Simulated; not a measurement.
# TiPd (P4/mmm): ballistic conductance, part 2 of 3

Is TiPd (P4/mmm) a good ballistic conductor?

unnamed code; plane-wave DFT, r2SCAN, PAW files; ballistic transport by layer matching (Landauer), zero bias.

So far, lead conductance per cell (G₀): step 3 (current along the normal of (001)) 1.19.

## (4) Current along the normal of (100)

The cell is set up so that its first two vectors span the (100) plane. A perfect crystal passes every channel, so the count of right-moving states at the Fermi level is the result.

This run holds the same structure in another cell (b 2.815 → 3.866 Å, c 3.866 → 2.815 Å).

input.yaml reads:

```yaml
crystal:
  lattice:
    - [2.81470904, 0.0, 0.0]
    - [0.0, 3.86576424, 0.0]
    - [0.0, 0.0, 2.81470904]
  atoms:
    - { symbol: Ti, position: [0.0, 0.0, 0.0] }
    - { symbol: Pd, position: [0.5, 0.5, 0.5] }
hamiltonian:
  xc: r2scan
scf:
  occupations: { method: fermi_dirac, width: 0.05 }
kpoints:
  mp_grid: { grid: [14, 10, 14] }
output:
  transmission:
    leads: [[0, 0]]
    kmesh: [30, 22]
    e_range: [-0.27, 0.27]
    de: 0.036
```

On the command line:

```console
dft run input.yaml --threads 2 --pin off --max-ram 4096MiB --backend cpu --events-out ev --progress --plain --runs-dir out
```

Numbers of over 12 decimals in the logs are rounded to 6 here.

What it wrote:

```text
[...]
Crystal: 2 atoms, lattice volume = 30.627 Å³
Basis set: ecut = 500 eV, 775 PW (Γ), exchange–correlation on 96×120×96 points (64 copies of the dense FFT grid, shifted against one another)
Bands: 19, of which v1, the nominal top of the filled ones, is band 15 counted from 1 (14 counted from 0)
Symmetry: 16 space group operations
[...]
k-points: 216 of 1960
[...]
SCF iter   1: F=—  HF=-9491.172073 eV  |F-HF|=—  |Δ(HF+E_count)|=         —  Δρ=2.56e-2  dr2=3.37e-1  dr2_τ=2.86e-2  ethr=1.77e-3  ⟨swp⟩=5.3  Hψ=16659  notcnv=0
[...]
SCF iter   7: F=-9491.180122 eV  HF=-9491.180122 eV  |F-HF|=4.48e-8  |Δ(HF+E_count)|=   1.13e-6  Δρ=2.43e-5  dr2=7.47e-8  dr2_τ=2.18e-9  ethr=3.33e-10  ⟨swp⟩=1.8  Hψ=11366  notcnv=0
[...]
SCF 1 converged in 7 iterations: F = -9491.180122 eV  dr2 = 7.47e-8
[...]
transmission: 80 of 768 steps passed
transmission: 156 of 768 steps passed
[...]
transmission: 768 of 768 steps passed
SCF converged after 7 iterations
Free energy (F): -9491.180122 eV
[...]
Internal energy: -9491.159824 eV  (E = F + TS)
E sigma→0 (E₀):  -9491.169973 eV
Entropy (-TS):   -0.020298 eV (-10.149 meV/atom)
Fermi energy:    17.673971 eV
[...]
--- Band table (eV; the first three rows and the last of 216) ---
  k-point 0: bands = [... 11 lower, 14.5931, 14.5931, 15.6550, 17.1855, 18.4032, 20.5077, 20.5077, 20.8829]
  k-point 1: bands = [... 11 lower, 14.5121, 14.6163, 15.5960, 17.2371, 18.4136, 19.6949, 20.4835, 20.7811]
  k-point 2: bands = [... 11 lower, 14.2932, 14.6823, 15.4344, 17.3539, 18.4701, 18.8565, 20.4143, 20.5038]
  k-point 215: bands = [... 11 lower, 15.1145, 15.3871, 16.5825, 16.5825, 16.7181, 19.9228, 21.5972, 26.4611]
--- Transmission ---
  basis      : 113 plane waves across, 4 finite elements along
  points     : 192, standing for a mesh of 30 x 22
[...]
crystal 0  : Ti1Pd1, at the sites [0, 0], period 2.8147 Å: whole cells are its period
[...]
filled         : 1.8 meV over the level at which it is neutral
    channels       : 1.515152e0 a spin
[...]
slowest decay  : 0.0406 /Å at (0.3333, 0.3182)
```

Run time: 7.2 min. Hardware: 2 threads of Arm Neoverse V2, shared host; peak memory 0.45 GiB; 7.5 min of CPU time.

Numbers from this step:

- cell area: 10.88 Å²
- ballistic conductance of the lead: 1.09e15 S/m²
- estimated errors of the lead's conductance: 0, 3.7, 0.1 % (band edges, k-mesh, distance from neutral)
- lead conductance per cell: 1.524 G₀

Per spin. The open channels, zone mean, lead by energy, zero at the Fermi level:

| energy (eV) | open channels, zone mean, lead |
| --- | --- |
| -0.270 | 1.43 |
| -0.234 | 1.42 |
| -0.198 | 1.39 |
| -0.162 | 1.39 |
| -0.126 | 1.42 |
| -0.090 | 1.46 |
| -0.054 | 1.5 |
| -0.018 | 1.55 |
| 0.018 | 1.52 |
| 0.054 | 1.56 |
| 0.090 | 1.55 |
| 0.126 | 1.58 |
| 0.162 | 1.6 |
| 0.198 | 1.65 |
| 0.234 | 1.65 |
| 0.270 | 1.65 |

Open channels over k1 and k2. At -0.0180 eV from the Fermi level (the log's summary may quote the solved energy on the other side of it).

Ten even steps from '_' (0.00) to '@' (4.00):
```
@@::::::::::::++::::::::++++##++##++++::::::::++::::::::::::
::::::::::::::::::::::::::::::::::::::::::::::::::::::::::::
::::::::::::__::::::::::::::::::::::::::::::::::__::::::::::
++++::::______::::::::::::::++++++::::::::::::::______::::++
++++::::______::::::::::::::++++++::::::::::::::______::::++
++++++++++::######::::::::++++__++++::::::::######::++++++++
############++++++++##++__::##::##::__++##++++++++##########
##############++::::::++__::::::::::__++::::::++############
##############::::::::++++::::::::::++++::::::::############
##############::::::::::::::::::::::::::::::::::############
##############::::::::::::::::::::::::::::::::::############
##############::::::::::::::::::::::::::::::::::############
##############::::::::++++::::::::::++++::::::::############
##############++::::::++__::::::::::__++::::::++############
############++++++++##++__::##::##::__++##++++++++##########
++++++++++::######::::::::++++__++++::::::::######::++++++++
++++::::______::::::::::::::++++++::::::::::::::______::::++
++++::::______::::::::::::::++++++::::::::::::::______::::++
::::::::::::__::::::::::::::::::::::::::::::::::__::::::::::
::::::::::::::::::::::::::::::::::::::::::::::::::::::::::::
@@::::::::::::++::::::::++++##++##++++::::::::++::::::::::::
##::::::::::::++++::::++++##########++++::::++++::::::::::::
```
Columns: k1 (b1) from -0.5 to 0.467; rows upwards: k2 (b2) from -0.5 to 0.455.

K parallel (0, 0); listed up to 1.5 Å⁻¹. The Im kz of the slowest decaying states by energy, zero at the Fermi level:

```
energy (eV)  decay 1 (Å⁻¹)  decay 2 (Å⁻¹)  decay 3 (Å⁻¹)  decay 4 (Å⁻¹)
     -0.270          0.210          0.675          0.683          0.756
     -0.234         0.0422          0.216          0.680          0.685
     -0.198          0.128          0.220          0.684          0.688
     -0.162          0.171          0.224          0.688          0.690
     -0.126          0.202          0.226          0.692          0.692
     -0.090          0.227          0.229          0.695          0.696
     -0.054          0.230          0.247          0.697          0.700
     -0.018          0.232          0.264          0.699          0.704
      0.018          0.233          0.279          0.701          0.701
      0.054          0.233          0.292          0.693          0.704
      0.090          0.234          0.303          0.686          0.706
      0.126          0.234          0.313          0.678          0.708
      0.162          0.233          0.321          0.670          0.710
      0.198          0.233          0.329          0.662          0.712
      0.234          0.232          0.335          0.654          0.714
      0.270          0.232          0.340          0.646          0.716
```

The ballistic conductance of the lead is 1.1e15 S/m², 7.0 % under the 1.2e15 S/m² of the last finished run, no more than the error estimates, leads' steps apart, of 4 and 3.7 % together.

## (5) Current along the normal of (110)

The cell is set up so that its first two vectors span the (110) plane. A perfect crystal passes every channel, so the count of right-moving states at the Fermi level is the result.

System of this step: TiPd. Symmetry: P4/mmm, No. 123, tetragonal system. The conventional cell has a = 2.815 Å, b = 2.815 Å, c = 3.866 Å, α = 90.00°, β = 90.00°, γ = 90.00°. Nearest to Ti lie 8 Pd at 2.77 Å and 4 Ti at 2.81 Å. Pd has 8 Ti at 2.77 Å and 4 Pd at 2.81 Å nearest. built on the (1 1 0) plane. Farther neighbours are not listed.

input.yaml reads:

```yaml
crystal:
  lattice:
    - [3.86576424, 0.0, 0.0]
    - [0.0, 3.9805996985, 0.0]
    - [0.0, 0.0, 3.9805996985]
  atoms:
    - { symbol: Ti, position: [0.0, 0.0, 0.0] }
    - { symbol: Pd, position: [0.5, 0.5, 0.0] }
    - { symbol: Pd, position: [0.5, 0.0, 0.5] }
    - { symbol: Ti, position: [0.0, 0.5, 0.5] }
hamiltonian:
  xc: r2scan
scf:
  occupations: { method: fermi_dirac, width: 0.05 }
kpoints:
  mp_grid: { grid: [10, 10, 10] }
output:
  transmission:
    leads: [[0, 0]]
    kmesh: [22, 22]
    e_range: [-0.27, 0.27]
    de: 0.036
```

What it wrote:

```text
[...]
Crystal: 4 atoms, lattice volume = 61.254 Å³
Basis set: ecut = 500 eV, 1543 PW (Γ), exchange–correlation on 120×120×120 points (64 copies of the dense FFT grid, shifted against one another)
Bands: 36, of which v1, the nominal top of the filled ones, is band 30 counted from 1 (29 counted from 0)
Symmetry: 32 space group operations
[...]
k-points: 126 of 1000
[...]
SCF iter   1: F=—  HF=-18982.345198 eV  |F-HF|=—  |Δ(HF+E_count)|=         —  Δρ=2.55e-2  dr2=6.66e-1  dr2_τ=5.74e-2  ethr=1.77e-3  ⟨swp⟩=4.2  Hψ=15170  notcnv=0
[...]
SCF iter   9: F=-18982.361520 eV  HF=-18982.361520 eV  |F-HF|=5.15e-9  |Δ(HF+E_count)|=   7.55e-9  Δρ=3.09e-6  dr2=9.90e-9  dr2_τ=1.38e-10  ethr=1.67e-10  ⟨swp⟩=2.2  Hψ=8677  notcnv=0
[...]
SCF 1 converged in 9 iterations: F = -18982.361520 eV  dr2 = 9.90e-9
[...]
transmission: 90 of 864 steps passed
transmission: 174 of 864 steps passed
[...]
transmission: 864 of 864 steps passed
SCF converged after 9 iterations
Free energy (F): -18982.361520 eV
[...]
Internal energy: -18982.319574 eV  (E = F + TS)
E sigma→0 (E₀):  -18982.340547 eV
Entropy (-TS):   -0.041946 eV (-10.487 meV/atom)
Fermi energy:    17.668670 eV
[...]
--- Band table (eV; the first three rows and the last of 126) ---
  k-point 0: bands = [... 26 lower, 16.7147, 17.1879, 18.1672, 18.4030, 20.0493, 20.0493, 20.2656, 20.2656, ... 2 higher]
  k-point 1: bands = [... 26 lower, 16.4672, 17.2414, 18.0584, 18.4125, 19.7141, 19.7907, 19.9221, 20.0548, ... 2 higher]
  k-point 2: bands = [... 26 lower, 15.8764, 17.4005, 17.5707, 18.4547, 18.9475, 19.1480, 19.5854, 19.8650, ... 2 higher]
  k-point 125: bands = [... 26 lower, 17.6850, 17.6850, 17.7500, 17.7500, 17.9144, 17.9144, 18.0351, 18.0351, ... 2 higher]
--- Transmission ---
  basis      : 157 plane waves across, 6 finite elements along
  points     : 144, standing for a mesh of 22 x 22
[...]
crystal 0  : Ti2Pd2, at the sites [0, 0], period 3.9806 Å: whole cells are its period
[...]
filled         : 5.2 meV under the level at which it is neutral
    channels       : 2.190083e0 a spin
[...]
slowest decay  : 0.0035 /Å at (0.5000, 0.3636)
```

Wall time 16 min (2 threads); peak memory 0.59 GiB; 23 min of CPU time.

This step gave:

- free energy: -18982.3615 eV
- energy at zero smearing: -18982.3405 eV
- cell area: 15.39 Å²
- ballistic conductance of the lead: 1.10e15 S/m²
- estimated errors of the lead's conductance: 0, 4.7, 0.2 % (band edges, k-mesh, distance from neutral)
- lead conductance per cell: 2.180 G₀

Per spin. Table of open channels, zone mean, lead by energy, zero at the Fermi level:

| energy (eV) | open channels, zone mean, lead |
| --- | --- |
| -0.270 | 2.04 |
| -0.234 | 2.02 |
| -0.198 | 1.97 |
| -0.162 | 2 |
| -0.126 | 2.02 |
| -0.090 | 2.03 |
| -0.054 | 2.07 |
| -0.018 | 2.18 |
| 0.018 | 2.19 |
| 0.054 | 2.20 |
| 0.090 | 2.19 |
| 0.126 | 2.19 |
| 0.162 | 2.34 |
| 0.198 | 2.45 |
| 0.234 | 2.40 |
| 0.270 | 2.46 |

Open channels over k1 and k2. At -0.0180 eV from the Fermi level (the log's summary may quote the solved energy on the other side of it).

Ten even steps from '_' (0.00) to '@' (5.00):
```
%%%%____====**%%%%%%%%%%%%%%%%%%**====____%%
%%==______==**%%%%%%%%%%%%%%%%%%**==______==
==__________==%%%%%%%%%%%%%%%%%%==__________
::::::::::__==%%%%%%%%%%%%%%%%%%==__::::::::
::::::::::::::******************::::::::::::
****::::::::::**::::**@@**::::**::::::::::**
======**::::::@@****======****@@::::::**====
========::::****==============****::::======
==========::==**==============**==::========
============%%==================%%==========
============%%==================%%==========
============%%==================%%==========
==========::==**==============**==::========
========::::****==============****::::======
======**::::::@@****======****@@::::::**====
****::::::::::**::::**@@**::::**::::::::::**
::::::::::::::******************::::::::::::
::::::::::__==%%%%%%%%%%%%%%%%%%==__::::::::
==__________==%%%%%%%%%%%%%%%%%%==__________
%%==______==**%%%%%%%%%%%%%%%%%%**==______==
%%%%____====**%%%%%%%%%%%%%%%%%%**====____%%
%%==____====%%%%%%%%%%%%%%%%%%%%%%====____==
```
Columns: k1 (b1) from -0.5 to 0.455; rows upwards: k2 (b2) from -0.5 to 0.455.

K parallel (0, 0); listed up to 1.5 Å⁻¹. The Im kz of the slowest decaying states by energy, zero at the Fermi level:

| energy (eV) | decay 1 (Å⁻¹) | decay 2 (Å⁻¹) | decay 3 (Å⁻¹) | decay 4 (Å⁻¹) |
| --- | --- | --- | --- | --- |
| -0.270 | 0.228 | 0.349 | 0.553 | 0.635 |
| -0.234 | 0.233 | 0.343 | 0.551 | 0.629 |
| -0.198 | 0.237 | 0.336 | 0.548 | 0.624 |
| -0.162 | 0.241 | 0.329 | 0.546 | 0.619 |
| -0.126 | 0.245 | 0.323 | 0.543 | 0.613 |
| -0.090 | 0.249 | 0.315 | 0.540 | 0.607 |
| -0.054 | 0.253 | 0.308 | 0.537 | 0.601 |
| -0.018 | 0.256 | 0.300 | 0.534 | 0.594 |
| 0.018 | 0.260 | 0.292 | 0.530 | 0.587 |
| 0.054 | 0.263 | 0.284 | 0.526 | 0.580 |
| 0.090 | 0.266 | 0.275 | 0.522 | 0.573 |
| 0.126 | 0.266 | 0.269 | 0.518 | 0.565 |
| 0.162 | 0.256 | 0.272 | 0.514 | 0.557 |
| 0.198 | 0.246 | 0.274 | 0.509 | 0.548 |
| 0.234 | 0.235 | 0.277 | 0.504 | 0.539 |
| 0.270 | 0.223 | 0.279 | 0.498 | 0.529 |

The ballistic conductance of the lead is 1.1e15 S/m², 1.1 % over the 1.1e15 S/m² of the last finished run, within the error estimates, leads' steps apart, of 3.7 and 4.7 %.

(Part 2 of 3 ends here.)

[Logs are printed without paths, hosts, clocks, repeated set-up lines and the standing remarks that a program may print on its own settings, such as how far it seeks lower states.]

[Hosts, paths, dates, database ids (printed as entryN), source tags and the programs' standing remarks are cut or masked in the printed files.]
